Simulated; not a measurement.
## Optical spectrum of SnSeS (model structure), level by level

Settings are changed, step by step, from a base run on SnSeS (model structure). The structure is a model built here, which may or may not match a known phase.

Calculated with an electronic-structure code; DFT, PBE, plane-wave PAW, default files, scalar-relativistic, independent-particle optical response without local fields.

### Step 1. The structure

The cell holds 3 atoms: 1 Sn, 1 Se and 1 S. Cell: a = 3.317 Å, b = 3.317 Å, c = 29.354 Å, α = 90.0°, β = 90.0°, γ = 120.0°. All Ti replaced by Sn in a single layer of TiSeS. Vacuum lies along c. The height across the vacuum is the one that the program set for its solve, not the one typed.

### Step 2. Relaxation

The structure was built or cut out here, so it is relaxed before any spectrum is computed.

This step: DFT, PBE, plane-wave PAW, default files, scalar-relativistic, relaxation.

File input.yaml:

```yaml
crystal:
  lattice:
    - [3.31702573, 0.0, 0.0]
    - [-1.65851287, 2.87262855, 0.0]
    - [0.0, 0.0, 18.92030911]
  atoms:
    - { symbol: Sn, position: [0.0, 0.0, 0.49346447] }
    - { symbol: Se, position: [0.66666667, 0.33333333, 0.57338539] }
    - { symbol: S, position: [0.33333333, 0.66666667, 0.42661461] }
  periodic: [true, true, false]
kpoints:
  mp_grid: { grid: [9, 9, 1] }
scf:
  occupations: { method: fermi_dirac, width: 0.05 }
hamiltonian:
  xc: pbe
  pseudopotentials: { kind: paw }
output:
  forces: true
  stress: true
relax:
  f_tol: 0.02
  max_steps: 50
  cell: {}
```

Started as:

```console
> dft run input.yaml --threads 4 --pin off --max-ram 8192MiB --backend cpu --events-out ev --progress --plain --runs-dir out
```

Numbers of over 12 decimals in the logs are rounded to 6 here.

Log:

```text
[...]
F+E_penalty+E_count = -12396.39071727 eV   max|allowed force component| = 5.629e-3 eV/Å   (the final SCF, on the basis selected at the relaxed cell)
  cell:  # Å, volume = 364.1124 Å³
    - [3.784596, 3.2936700606358005e-9, 0]
    - [-1.892298, 3.277557, 0]
    - [0, 0, 29.353897]
  atoms:
    - { symbol: Sn, position: [-1.9430448605606923e-19, 1.943044860560699e-19, 0.319094] }
    - { symbol: Se, position: [0.666667, 0.333333, 0.374113] }
    - { symbol: S, position: [0.333333, 0.666667, 0.269418] }
[key lines of the parts left out:]
SCF converged after 7 iterations
Free energy (F): -12396.390717 eV
Fermi energy:    -5.729958 eV
P = ½ c Tr σ = 0.0190 N/m
```

Elapsed: 6.7 s, on 4 threads of AMD EPYC 9R45, shared host; peak memory 0.71 GiB; 24 s of CPU time.

With the open boundary the program solves in a cell lengthened to 29.4 Å along the normal; volumes below are of that cell.

Step by step:

| step | energy less that of the first step (eV) | largest force component (eV/Å) | volume (Å³) |
| --- | --- | --- | --- |
| 1 | 0.0000 | 6.3895 | 279.70 |
| 2 | -1.8487 | 1.8457 | 290.80 |
| 3 | -2.5913 | 0.8109 | 319.72 |
| 4 | -2.8839 | 0.2104 | 348.85 |
| 5 | -2.9122 | 0.0416 | 360.33 |
| 6 | -2.9131 | 0.0069 | 363.08 |
| 7* | -2.9244 | 0.0132 | 363.08 |
| 8 | -2.9245 | 0.0056 | 364.11 |
| 9* | -2.9246 | 0.0056 | 364.11 |

Relaxation steps marked * repeat the geometry before them on a plane-wave basis chosen anew for their cell, so energy and pressure can jump there.

The run keeps the 6 symmetry operations that it works with, so distortions that break them were not tested.

| cell as run | before | after | change |
| --- | --- | --- | --- |
| a (Å) | 3.317 | 3.785 | +14.1 % |
| b (Å) | 3.317 | 3.785 | +14.1 % |

The atoms that moved most (Å, along periodic axes as changes of fractional coordinates times the final cell, across vacuum about the mean position):

| atom | dx | dy | dz | length |
| --- | --- | --- | --- | --- |
| S3 | 0.000 | 0.000 | -0.163 | 0.163 |
| Se2 | 0.000 | 0.000 | 0.133 | 0.133 |
| Sn1 | 0.000 | 0.000 | 0.030 | 0.030 |

The relaxed structure:

```xyz
3
Lattice="3.7846 0.0000 0.0000 -1.8923 3.2776 0.0000 0.0000 0.0000 29.3539" Properties=species:S:1:pos:R:3
Sn    0.0000    0.0000    9.3667
Se    1.8923    1.0925   10.9817
S     0.0000    2.1850    7.9085
```

The relaxation ends with a largest force component of 0.0056 eV/Å.

### Step 3. Spectrum

With the density converged, the vertical transitions are summed over the zone.

This step: DFT, PBE, plane-wave PAW, default files, scalar-relativistic, independent-particle optical response without local fields.

File input.yaml:

```yaml
crystal:
  lattice:
    - [3.7845963281, 3.3e-09, 0.0]
    - [-1.8922981669, 3.2775565616, 0.0]
    - [0.0, 0.0, 29.3538970518]
  atoms:
    - { symbol: Sn, position: [0.0, 0.0, 0.3190944388] }
    - { symbol: Se, position: [0.6666666667, 0.3333333333, 0.3741133772] }
    - { symbol: S, position: [0.3333333333, 0.6666666667, 0.26941767] }
  periodic: [true, true, false]
kpoints:
  mp_grid: { grid: [8, 8, 1] }
scf:
  occupations: { method: fixed }
hamiltonian:
  xc: pbe
  pseudopotentials: { kind: paw }
output:
  optics:
    e_range: [0, 20]
    de: 0.05
    sigma: 0.05
    nscf_kmesh: { grid: [15, 15, 1] }
    bands: { spectra_wanted_up_to: 20 }
```

Log:

```text
[...]
Crystal: 3 atoms, lattice volume = 364.112 Å³
Basis set: ecut = 420 eV, 7107 PW (Γ)
Bands: 22, of which v1, the nominal top of the filled ones, is band 18 counted from 1 (17 counted from 0)
[...]
k-points: 10 of 64 (time reversal used)
[...]
SCF 1 converged in 11 iterations: F = -12396.389987 eV  dr2 = 2.22e-12
[...]
SCF converged after 11 iterations
Free energy (F): -12396.389987 eV
[...]
Fermi energy:    -6.245043 eV
[...]
(head of the table of spectra)
# eps_inf(xx yy zz) = 2.940207 2.940207 2.317024
# eps_inf_bands = all
# eps_inf_summed_bands(xx yy zz) = 2.928947 2.928947 2.305721
# eps_inf_completed(xx yy zz) = 2.940207 2.940207 2.317024
# k_sum = mesh_cells
# eps2_relative_error = 0.0007
# eps_inf_relative_error = 0.0041
# f_sum_n_eff(xx yy zz) = 20.024162 20.024162 19.971134 of n_electrons = 36.000000
# f_sum_n_eff_momentum_only(xx yy zz) = 17.862301 17.862301 17.818953
# n_bands = 114
# n_bands_set_by = photon_energy
# valid_up_to_ev = 27.021446
# evaluated_top_ev = 77.250000
# all_electron_strengths = true
# band_completion = completed
# lanczos_steps = 4
# wanted_up_to_ev = 20.000000
# change_inside_cells = 0.0003 (estimated)
```

The job ended after 29 s (4 threads; peak memory 1.6 GiB; 1.8 min of CPU time).

This step gave:

| Quantity | Value |
| --- | --- |
| static polarisability along x | 4.532 Å |
| onset (0.5 % absorbance, or the direct gap if higher) | 1.393 eV |
| strongest absorbance peak | 4.677 eV |
| peak absorbance | 27.86 % |
| least direct gap on the mesh | 1.382 eV |
| bands summed | 114 |
| spectra valid up to | 27.02 eV |
| program's estimate of the k-sum error in Im epsilon | 0.07 % |
| electrons in the f-sum | 20.02 |

The absorbance of the free sheet, E ∥ x or y has structure finer than the step of the table below, so its rows give means over 1 eV, whole bins alone (the curve runs from 0 to 20 eV). Peaks (eV: height): 3.6: 23.2, 4.7: 27.3, 6.0: 17.6, 6.4: 19.9, 6.7: 18.2, 8.6: 15.5.

Table of absorbance of the free sheet, E ∥ x or y by photon energy; means over each step:

photon energy (eV), absorbance of the free sheet, E ∥ x or y (%) and a bar:
```
        1        0.1 
        2        1.8 ###
        3        6.4 ###########
        4       14.9 ##########################
        5       16.9 ##############################
        6       14.6 ##########################
        7        9.1 ################
        8        6.5 ###########
        9       10.5 ###################
       10        6.0 ###########
       11        4.9 #########
       12        4.7 ########
       13        3.8 #######
       14        3.0 #####
       15        2.5 ####
       16        1.7 ###
       17        1.7 ###
       18        1.4 ##
       19        1.2 ##
```

### Step 4. Functional r2SCAN

r2SCAN is a meta-GGA; through the kinetic-energy density it tends to open gaps somewhat over a GGA.

This step: DFT, r2SCAN, plane-wave PAW, default files, scalar-relativistic, independent-particle optical response without local fields.

input.yaml: that of step 3 with these lines changed.

```diff
@@ -15,3 +15,3 @@
 hamiltonian:
-  xc: pbe
+  xc: r2scan
   pseudopotentials: { kind: paw }
```

Log:

```text
[...]
Crystal: 3 atoms, lattice volume = 364.112 Å³
Basis set: ecut = 500 eV, 9107 PW (Γ), exchange–correlation on 120×120×864 points (64 copies of the dense FFT grid, shifted against one another)
Bands: 22, of which v1, the nominal top of the filled ones, is band 18 counted from 1 (17 counted from 0)
[...]
k-points: 10 of 64 (time reversal used)
[...]
SCF 1 converged in 11 iterations: F = -12423.854201 eV  dr2 = 4.76e-12
[...]
SCF converged after 11 iterations
Free energy (F): -12423.854201 eV
[...]
Fermi energy:    -6.560984 eV
[...]
(head of the table of spectra)
# eps_inf(xx yy zz) = 2.629922 2.629922 2.164655
# eps_inf_bands = all
# eps_inf_summed_bands(xx yy zz) = 2.618377 2.618377 2.153059
# eps_inf_completed(xx yy zz) = 2.629922 2.629922 2.164655
# k_sum = mesh_cells
# eps2_relative_error = 0.0007
# eps_inf_relative_error = 0.0041
# f_sum_n_eff(xx yy zz) = 20.575249 20.575249 20.517686 of n_electrons = 36.000000
# f_sum_n_eff_momentum_only(xx yy zz) = 16.809808 16.809808 16.774713
# n_bands = 111
# n_bands_set_by = photon_energy
# valid_up_to_ev = 27.515987
# evaluated_top_ev = 78.650000
# all_electron_strengths = true
# band_completion = completed
# lanczos_steps = 5
# wanted_up_to_ev = 20.000000
# change_inside_cells = 0.0003 (estimated)
```

Elapsed: 45 s, on 4 threads; peak memory 2.3 GiB; 2.9 min of CPU time.

This step gave:

| Property | Result |
| --- | --- |
| static polarisability along x | 3.807 Å |
| onset (0.5 % absorbance, or the direct gap if higher) | 1.703 eV |
| strongest absorbance peak | 5.198 eV |
| peak absorbance | 29.56 % |
| least direct gap on the mesh | 1.680 eV |
| bands summed | 111 |
| spectra valid up to | 27.52 eV |
| electrons in the f-sum | 20.58 |

The absorbance of the free sheet has structure finer than the step of the table below, so its rows give means over 1 eV, whole bins alone (the curve runs from 0 to 20 eV). Peaks (eV: height): base run 3.6: 23.2, 4.7: 27.3, 6.0: 17.6, 6.4: 19.9, 6.7: 18.2, 8.6: 15.5; functional r2SCAN 4.0: 23.0, 5.2: 29.6, 6.5: 18.0, 6.9: 20.6, 7.2: 19.8, 9.2: 15.4.

The runs together. The absorbance of the free sheet by photon energy; means over each step:

| photon energy (eV) | base run (%) | functional r2SCAN (%) |
| --- | --- | --- |
| 1 | 0.0908 | 0 |
| 2 | 1.84 | 1.13 |
| 3 | 6.42 | 3.49 |
| 4 | 14.9 | 13.1 |
| 5 | 16.9 | 16.3 |
| 6 | 14.6 | 13.9 |
| 7 | 9.08 | 14.6 |
| 8 | 6.54 | 5.94 |
| 9 | 10.5 | 10.0 |
| 10 | 6.03 | 8.15 |
| 11 | 4.89 | 5.40 |
| 12 | 4.73 | 5.21 |
| 13 | 3.84 | 4.75 |
| 14 | 2.95 | 3.78 |
| 15 | 2.46 | 2.89 |
| 16 | 1.70 | 2.43 |
| 17 | 1.71 | 1.76 |
| 18 | 1.45 | 1.79 |
| 19 | 1.17 | 1.51 |

The static polarisability goes from 4.53 to 3.81 Å, the least direct gap goes from 1.38 to 1.68 eV, the onset goes from 1.39 to 1.70 eV and the strongest peak goes from 4.68 to 5.20 eV, at 1.6 times the base run's time.

### Step 5. Summary of results

| Item | Value |
| --- | --- |
| static polarisability along x | 4.53 Å |
| onset (0.5 % absorbance, or the direct gap if higher) | 1.39 eV |
| strongest absorbance peak | 4.68 eV |
| peak absorbance | 27.9 % |

**Reading.** The static polarisability moves in “functional r2SCAN” (-16 %). In the base run the highest peak of the absorbance is 27.9 % of normally incident light, at 4.68 eV (E ∥ x, up to 20 eV). Excitons and phonon-assisted transitions are missing, and so are local fields; PBE gaps are as a rule too small, which pulls the onset down and the polarisability up. In the base run ε includes the program's bounded estimate of what the bands above those summed add. Spin-orbit coupling is left out although heavy atoms are present. In the base run the cell is 29.4 Å high, and the in-plane polarisability is (ε − 1) times that height over 4π; a run in another cell uses its own height.

[Logs are printed without paths, hosts, clocks, repeated set-up lines and the standing remarks that a program may print on its own settings, such as how far it seeks lower states.]

[Hosts, paths, dates, database ids (printed as entryN), source tags and the programs' standing remarks are cut or masked in the printed files.]
